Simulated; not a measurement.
## HfB2 (P6/mmm): optical mode 4 E2g against strain, fitted and tested on a withheld row

System: HfB2 (P6/mmm), 2 B and 1 Hf in the cell. From the study “HfB2 (P6/mmm): modes against uniaxial strain along c”.

Method: DFT PBEsol, scalar-relativistic, plane waves, PAW; PAW set soft_1. Settings shared by all rows: cutoff 420 eV, 15×15×12 k-mesh. These are harmonic frequencies at zero temperature: anharmonic shifts, linewidths and thermal expansion are left out. Spin-orbit coupling is left out, which can matter for the heavy elements here. The PAW files were made for PBE; the program adapts parts of them to the functional of the run, but their partial waves stay those of PBE, an approximation that was not tested in this session. Only the zone centre was solved, so an instability at another wavevector cannot show here.

Optical modes are counted from below at rest and tracked from member to member by their patterns, and modes that stay within 0.3 cm⁻¹ of each other stand once; labels, where given, are those at rest; the edges not held and the atoms are relaxed in each cell; all runs use 15×15×12 k points and Methfessel-Paxton smearing of 0.2 eV.

The table, with one value held back:

```csv
strain (%),optical mode 4 E2g (cm⁻¹)
-4,771.32
-3,783.61
-2,794.00
-1,808.67
0,820.70
1,828.32
2,834.90
3,841.11
4,?
```

**Question.** Choose a law, fit it, and give the withheld optical mode 4 E2g (strain = 4 %).

**Law.** A mode that keeps its pattern shifts smoothly with strain, linearly at first; a cubic holds the slope and its change. In symbols, ω = c0 + c1 x + c2 x² + c3 x³, x in %, with optical mode 4 E2g in cm⁻¹.

**Fit.** Least squares on 8 rows gives c0 = 819.173, c1 = 10.543, c2 = -0.8122 and c3 = -0.11174.

| strain (%) | computed | fit | computed − fit |
| --- | --- | --- | --- |
| -4 | 771.32 | 771.157 | 0.163 |
| -3 | 783.61 | 783.251 | 0.359 |
| -2 | 794.00 | 795.732 | -1.732 |
| -1 | 808.67 | 807.930 | 0.740 |
| 0 | 820.70 | 819.173 | 1.527 |
| 1 | 828.32 | 828.792 | -0.472 |
| 2 | 834.90 | 836.116 | -1.216 |
| 3 | 841.11 | 840.475 | 0.635 |

At zero strain the mode shifts by 10.5 cm⁻¹, or 1.29 %, for each percent of strain.

**Prediction.** At strain = 4 % the law predicts 841.198 cm⁻¹. The computed value is 846.85 cm⁻¹, 5.652 above the prediction (0.7 % of it). The row lies beyond the fitted rows, so this is an extrapolation. The miss is 5.6 times the rms residual of the fit, 1.009.

So the prediction fails: the law follows the fitted rows but not this one.

Measured cost of this study's runs, whether or not they are used above (PBEsol, HfB2, 3 atoms, k-mesh 15×15×12, cutoff 420 eV), all on 4 threads of Arm Neoverse V1, shared host:

| run | runs | wall time |
| --- | --- | --- |
| cell relaxation | 10 | 7.9 to 20 s each |
| DFPT phonons | 9 | 36 to 40 s each |

[Logs are printed without paths, hosts, clocks, repeated set-up lines and the standing remarks that a program may print on its own settings, such as how far it seeks lower states.]

[Hosts, paths, dates, database ids (printed as entryN), source tags and the programs' standing remarks are cut or masked in the printed files.]
